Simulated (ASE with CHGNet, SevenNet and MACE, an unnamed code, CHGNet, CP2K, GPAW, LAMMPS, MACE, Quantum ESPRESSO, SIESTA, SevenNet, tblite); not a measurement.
## Machine-learned potentials on In2O3 with crystalline order left by the classical run (85 atoms): settings against a plane-wave reference

Aim: run In2O3 with crystalline order left by the classical run (85 atoms) in machine-learned potentials and see how near its forces come to a plane-wave reference.

Main program and level: ASE with CHGNet, SevenNet and MACE; the method is named at each step.

## Step 1: Set-up

The cell holds 85 atoms: 34 In and 51 O. Its edges and angles: a = 10.561 Å, b = 10.561 Å, c = 10.561 Å, α = 90.0°, β = 90.0°, γ = 90.0°. 85 atoms (34 Sc, 51 O) placed at random at 3.63 g/cm³, melted at 5000 K for 10 ps at fixed volume with the Morse and Coulomb pair potential with partial charges (Pedone, Malavasi, Menziani, Cormack and Segre, J. Phys. Chem. B 110, 11780 (2006)). Quenched from 5000 K to 300 K at 10 K/ps and fixed volume, held 10 ps at zero pressure, then minimised at fixed cell. Then Sc was replaced by In and the cell scaled by 1.038 (the potential has no terms for the new elements, so the cell is a start for a DFT relaxation).

The yardstick, on the same geometry:

```
method                                           : Kohn-Sham DFT, PBE, PAW, plane waves (unnamed code); cutoff 420 eV, Γ point, fermi-dirac smearing of 0.05 eV; PAW set soft_2
r.m.s. force component                           : 0.2336 eV/Å
longest force                                    : 1.087 eV/Å
pressure                                         : -2.215 GPa
spacing of highest filled and lowest empty level : 0.2719 eV
SCF cycles                                       : 11
time                                             : 22 s on 4 threads of Arm Neoverse V2, shared host
CPU time                                         : 82 s
```

## Step 2: CHGNet r2SCAN potential

Method: machine-learned interatomic potential CHGNet r2SCAN, trained on r2SCAN plane-wave data.

Contents of run.py:

```python
import numpy as np
from ase.io import read
import mlip  # loads the published weights by name

atoms = read("structure.xyz")
atoms.calc = mlip.calc("chgnet-r2scan")
energy = atoms.get_potential_energy()
forces = atoms.get_forces()
print(f"energy {energy:.6f} eV")
print("forces (eV/A)")
for i, (a, f) in enumerate(zip(atoms, forces)):
    print(f"{i:4d} {a.symbol:2s} {f[0]:10.5f} {f[1]:10.5f} {f[2]:10.5f}")
stress = -atoms.get_stress(voigt=False) * 160.21766
print("stress (GPa, compression positive)")
for row in stress:
    print(" ".join(f"{x:10.4f}" for x in row))
```

Contents of structure.xyz:

```xyz
85
Lattice="10.56142 0.00000 0.00000 0.00000 10.56142 0.00000 0.00000 0.00000 10.56142" Properties=species:S:1:pos:R:3 pbc="T T T"
In 0.93585 8.71792 10.48527
In 1.85723 5.99255 8.92789
In 7.69790 5.60780 5.54031
In 9.84483 6.84961 2.37378
In 8.45125 6.72815 9.25233
In 10.13939 3.38451 7.01764
In 1.77347 3.68805 3.73283
In 9.96248 0.76634 1.64547
In 10.32960 7.16603 6.12425
In 3.62838 6.26482 6.07313
In 1.53595 1.12437 9.14313
In 5.22040 8.26621 3.37047
In 7.72726 10.07866 4.55704
In 2.79783 0.81471 2.18484
In 5.81248 4.65716 8.79650
In 0.52131 3.96191 0.47114
In 3.74930 3.53702 0.83773
In 6.49105 1.20009 2.35720
In 4.72634 7.70709 10.17551
In 0.69346 0.83699 5.16211
In 8.66269 3.33002 3.74096
In 7.14163 5.04836 1.65508
In 2.96829 3.22673 7.38623
In 6.50541 8.29029 7.21862
In 8.30371 2.64595 9.86141
In 1.81139 8.79640 3.71741
In 2.81494 6.22575 2.17935
In 2.54330 8.98597 7.57972
In 7.59683 9.31380 0.51160
In 6.77325 1.90169 6.88045
In 9.11461 10.28556 7.81154
In 4.90916 3.54484 4.45787
In 4.75317 0.94662 9.70373
In 4.04555 0.45847 5.38463
O 2.43599 5.17805 0.29392
O 9.83479 5.15450 5.97734
O 4.40823 8.13483 6.88647
O 2.12623 10.53808 0.30934
O 3.04285 1.90813 4.15983
O 10.47619 7.82073 4.17144
O 5.55964 5.33035 5.55235
O 8.93158 3.84277 1.10958
O 6.16143 6.81190 8.88712
O 4.72687 7.15219 1.63142
O 8.85015 1.85427 7.88315
O 3.55835 0.23203 8.05741
O 1.23495 1.92873 7.05429
O 9.70415 9.35562 0.99129
O 0.59059 9.82085 8.49476
O 5.97724 0.85146 4.49209
O 6.81961 9.53812 2.51320
O 0.72039 4.17831 8.69986
O 8.19777 8.88754 9.07300
O 4.71462 2.43483 6.36833
O 7.01109 10.36223 6.92100
O 9.55302 10.25250 5.73950
[... 25 atom lines left out ...]
O 6.65908 8.21298 4.96408
O 7.70646 3.38346 5.68490
O 2.60128 4.40686 5.59871
O 8.26959 5.55045 3.46108
```

On the command line:

```
$ OMP_NUM_THREADS=1 python run.py > output.txt
```

The program printed:

```text
CHGNet vr2scan initialized with 412,525 parameters
CHGNet will run on cpu
energy -1220.091675 eV
forces (eV/A)
   0 In   -0.27211    0.05424    0.15420
   1 In   -0.45090   -0.21554    0.10907
   2 In   -0.61054   -0.11166    0.17412
   3 In    0.24803   -0.17969   -0.05738
   4 In    0.52542   -0.43017    0.31001
   5 In   -0.07364    0.31387    0.03405
   6 In   -0.04959    0.01544    0.12838
   7 In   -0.16765   -0.16987   -0.29820
   8 In    0.21266   -0.31399   -0.13877
   9 In    0.32659    0.00732   -0.18476
  10 In    0.04641   -0.29063    0.32493
  11 In   -0.14577    0.10493    0.06061
  12 In   -0.11467   -0.16402    0.44554
  13 In   -0.09832   -0.02414   -0.28223
  14 In    0.23541    0.03294    0.25142
  15 In   -0.09505   -0.09118    0.17012
  16 In    0.09309    0.14656    0.03177
  17 In   -0.04239    0.24649   -0.22954
  18 In    0.10429    0.31007    0.17583
  19 In   -0.08017    0.12556   -0.07973
  20 In    0.02299   -0.39969   -0.04293
  21 In   -0.05512   -0.05175   -0.45411
  22 In   -0.03147    0.27580   -0.12878
  23 In   -0.54231    0.27141   -0.24097
[...]
77 O     0.03518   -0.00941   -0.22522
  78 O    -0.04129    0.26518    0.20237
  79 O    -0.07174    0.00904    0.35205
  80 O     0.02254   -0.03172   -0.05157
  81 O     0.13417    0.04583   -0.14506
  82 O     0.26763    0.00084   -0.01339
  83 O     0.29497   -0.05636    0.04287
  84 O     0.22046   -0.12196   -0.11922
stress (GPa, compression positive)
   -7.4875    -0.6128    -1.0194
   -0.6128    -4.6362     0.9322
   -1.0194     0.9322    -6.3707
```

Banners, paths, timers and routine set-up lines are dropped from the logs unmarked, and long logs keep their key lines alone; longer cuts are marked.

Against the reference:

```
r.m.s. force component                  : 0.1779 eV/Å
r.m.s. difference of force components   : 105.7 meV/Å
longest difference of force vectors     : 374.4 meV/Å
force difference over r.m.s. force      : 45.27 %
slope of forces against the reference's : 0.6877
correlation of force components         : 0.9028
pressure                                : -6.165 GPa
pressure difference                     : -3.95 GPa
```

Length of the force difference by element (eV/Å):

| element | atoms | mean | most |
| --- | --- | --- | --- |
| In | 34 | 0.20 | 0.37 |
| O | 51 | 0.15 | 0.28 |

The surroundings of In9, which has 4 bonded neighbours where the commonest count for In is 6, nearest first, numbered as they follow in the input and with coordinates relative to it.

| atom | x | y | z | distance (Å) | bonds | Fx | Fy | Fz (eV/Å) |
| --- | --- | --- | --- | --- | --- | --- | --- | --- |
| In9 | 0.00 | 0.00 | 0.00 | 0.00 | 4 | 0.213 | -0.314 | -0.139 |
| O40 | 0.15 | 0.65 | -1.95 | 2.06 | 3 | -0.091 | -0.016 | -0.073 |
| O36 | -0.49 | -2.01 | -0.15 | 2.08 | 3 | -0.221 | -0.020 | -0.072 |
| O68 | 1.90 | -0.10 | 0.87 | 2.09 | 4 | 0.017 | 0.063 | -0.014 |
| O72 | -1.97 | -0.03 | 0.85 | 2.15 | 4 | -0.198 | 0.076 | -0.015 |
| In3 | -2.63 | -1.56 | -0.58 | 3.11 | 5 | -0.611 | -0.112 | 0.174 |
| O56 | -0.78 | 3.09 | -0.38 | 3.21 | 3 | -0.057 | -0.087 | -0.084 |
| In26 | 2.04 | 1.63 | -2.41 | 3.55 | 6 | 0.109 | -0.231 | -0.020 |
| O75 | 0.23 | -0.31 | 3.58 | 3.60 | 3 | 0.142 | 0.270 | 0.015 |

Atoms are counted from 1 here, from 0 in the log.

Forces lie 45 % from the reference's.

## Step 3: SevenNet 0 potential

Method: machine-learned interatomic potential SevenNet 0, trained on PBE(+U) plane-wave data.

Edit run.py of step 2 so:

```diff
@@ -5,3 +5,3 @@
 atoms = read("structure.xyz")
-atoms.calc = mlip.calc("chgnet-r2scan")
+atoms.calc = mlip.calc("7net-0")
 energy = atoms.get_potential_energy()
```

structure.xyz is that of step 2.

The program printed:

```text
energy -467.842651 eV
forces (eV/A)
   0 In   -0.31562    0.18068    0.18783
   1 In   -0.41253   -0.32352    0.04494
   2 In   -0.61836   -0.17634    0.39541
   3 In    0.35134   -0.17789   -0.08504
   4 In    0.79219   -0.70976    0.17465
   5 In   -0.10838    0.46761    0.00176
   6 In   -0.23669   -0.03059    0.09712
   7 In   -0.10183   -0.00248   -0.30512
   8 In    0.38313   -0.30099   -0.03854
   9 In    0.35569    0.01322   -0.29099
  10 In   -0.00951   -0.16155    0.41839
  11 In   -0.20283    0.12353    0.05565
  12 In    0.13113   -0.17923    0.53199
  13 In   -0.00604   -0.01252   -0.22434
  14 In    0.10243   -0.01963    0.05545
  15 In   -0.18975    0.02229    0.22391
  16 In    0.07713    0.11152    0.01599
  17 In   -0.25042    0.30006   -0.36887
  18 In   -0.02342    0.45653    0.15184
  19 In   -0.13466    0.19909   -0.04475
  20 In    0.23928   -0.51569   -0.10879
  21 In   -0.31301   -0.07287   -0.59798
  22 In    0.01964    0.20486   -0.14386
  23 In   -0.78376    0.49857   -0.15809
[...]
77 O     0.17566   -0.04069   -0.22481
  78 O    -0.14515    0.13933    0.15996
  79 O    -0.18980    0.13460    0.39662
  80 O     0.08122   -0.04343    0.04571
  81 O     0.19846   -0.06376   -0.17226
  82 O     0.27308    0.01163    0.07346
  83 O     0.23145    0.11178    0.11486
  84 O     0.26661   -0.05780   -0.13347
stress (GPa, compression positive)
   -3.8957    -0.6857    -1.4658
   -0.6857     0.8053     1.4748
   -1.4658     1.4748    -1.9704
```

Hardware: 1 thread.

Against the reference:

```yaml
r_m_s_force_component: 0.2193 eV/Å
r_m_s_difference_of_force_components: 50.37 meV/Å
longest_difference_of_force_vectors: 181.6 meV/Å
force_difference_over_r_m_s_force: 21.57 %
slope_of_forces_against_the_reference_s: 0.9176
correlation_of_force_components: 0.9772
pressure: -1.687 GPa
pressure_difference: 0.528 GPa
```

Against the first run (45 %), the force difference from the reference is 22 %.

## Step 4: MACE MP-0b3 medium potential

Method: machine-learned interatomic potential MACE MP-0b3 medium, trained on PBE(+U) plane-wave data.

Edit run.py of step 3 so:

```diff
@@ -5,3 +5,3 @@
 atoms = read("structure.xyz")
-atoms.calc = mlip.calc("7net-0")
+atoms.calc = mlip.calc("mace-mp-0b3-medium")
 energy = atoms.get_potential_energy()
```

structure.xyz is that of step 3.

The program printed:

```text
energy -467.730419 eV
forces (eV/A)
   0 In   -0.33525    0.13020    0.17571
   1 In   -0.46688   -0.34187    0.09771
   2 In   -0.70739   -0.18861    0.27927
   3 In    0.36850   -0.14325   -0.07234
   4 In    0.83293   -0.67551    0.27439
   5 In   -0.11428    0.60983   -0.05723
   6 In   -0.28068    0.01907    0.14040
   7 In   -0.08803    0.01882   -0.26421
   8 In    0.35014   -0.21576   -0.12407
   9 In    0.39248    0.03268   -0.24716
  10 In    0.04327   -0.14773    0.37429
  11 In   -0.14615    0.08056    0.08250
  12 In    0.06027   -0.22358    0.54698
  13 In   -0.04141   -0.09472   -0.29125
  14 In    0.12807   -0.00248    0.11498
  15 In   -0.22782    0.03474    0.20187
  16 In    0.17181    0.17216   -0.00015
  17 In   -0.25052    0.33579   -0.34684
  18 In    0.06437    0.39326    0.20440
  19 In   -0.19793    0.14034   -0.05688
  20 In    0.23544   -0.49180   -0.11428
  21 In   -0.29380   -0.03755   -0.65137
  22 In    0.02560    0.16493   -0.09172
  23 In   -0.79801    0.46092   -0.20111
[...]
77 O     0.09768   -0.03049   -0.25127
  78 O    -0.17315    0.18228    0.16335
  79 O    -0.10910    0.06958    0.43504
  80 O     0.13036   -0.02989    0.00393
  81 O     0.17860   -0.09691   -0.13884
  82 O     0.27589   -0.03232    0.17212
  83 O     0.27646    0.05376    0.07640
  84 O     0.16961   -0.09794   -0.03588
stress (GPa, compression positive)
   -3.9919    -0.5766    -1.3844
   -0.5766     0.5817     1.4079
   -1.3844     1.4079    -2.1273
```

Numbers from this run, and their distance from the reference:

```
r.m.s. force component                  : 0.2216 eV/Å
r.m.s. difference of force components   : 50.45 meV/Å
longest difference of force vectors     : 207 meV/Å
force difference over r.m.s. force      : 21.6 %
slope of forces against the reference's : 0.9267
correlation of force components         : 0.9768
pressure                                : -1.846 GPa
pressure difference                     : 0.3691 GPa
```

Against the first run (45 %), the force difference from the reference is 22 %.

## Step 5: All runs compared

Differences are against the plane-wave reference, forces as r.m.s. over components; share is that over the reference's r.m.s. force, slope the least-squares factor from reference forces to these. Total energies of different programs have different zeros and aren't compared.

| run | Δ force, r.m.s. (meV/Å) | share (%) | slope | Δ pressure (GPa) | cores | CPU time | memory (GiB) |
| --- | --- | --- | --- | --- | --- | --- | --- |
| reference | - | - | - | - | 4 | 82 s | 1.7 |
| CHGNet r2SCAN potential | 106 | 45.3 | 0.688 | -3.95 | 1 | - | - |
| SevenNet 0 potential | 50.4 | 21.6 | 0.918 | 0.528 | 1 | - | - |
| MACE MP-0b3 medium potential | 50.4 | 21.6 | 0.927 | 0.369 | 1 | - | - |

CPU time is summed over cores on a shared host, where runs went side by side, so it is rough. Memory under MPI is the largest rank's times the ranks.

## Step 6: Outcome

| Property | Result |
| --- | --- |
| nearest in forces | a tie at 22 % of 2 runs: SevenNet 0 potential; MACE MP-0b3 medium potential |

In words: Machine-learned potentials differ by 22 % (SevenNet 0 potential) to 45 % (CHGNet r2SCAN potential); they were trained on other programs' data, some at another functional. Machine-learned potentials mimic data converged in k, so the reference's own k-point error enters their differences. The quench rate of 10 K/ps is many orders above laboratory rates, so the cell is likely richer in defects and strain than a real sample. The network of bonds at the start is that of the classical potential that made the cell, and needn't be the one that DFT or experiment would give. The reference's stress is far from hydrostatic: its diagonal is -4.6, 0.4, -2.5 GPa, compression counted positive. The reference's pressure of -2.2 GPa belongs to a cell and atoms that aren't relaxed at this level. The electronic-structure runs sample only Γ, in a cell whose shortest periodic width is 11 Å.

[Also dropped from logs without a mark: logging warnings of Python, and SIESTA's first energy breakdown and zero terms.]

[Logs are printed without paths, hosts, clocks, repeated set-up lines and the standing remarks that a program may print on its own settings, such as how far it seeks lower states.]

[Hosts, paths, dates, database ids (printed as entryN), source tags and the programs' standing remarks are cut or masked in the printed files.]

[This study's Quantum ESPRESSO runs used version 7.5.]
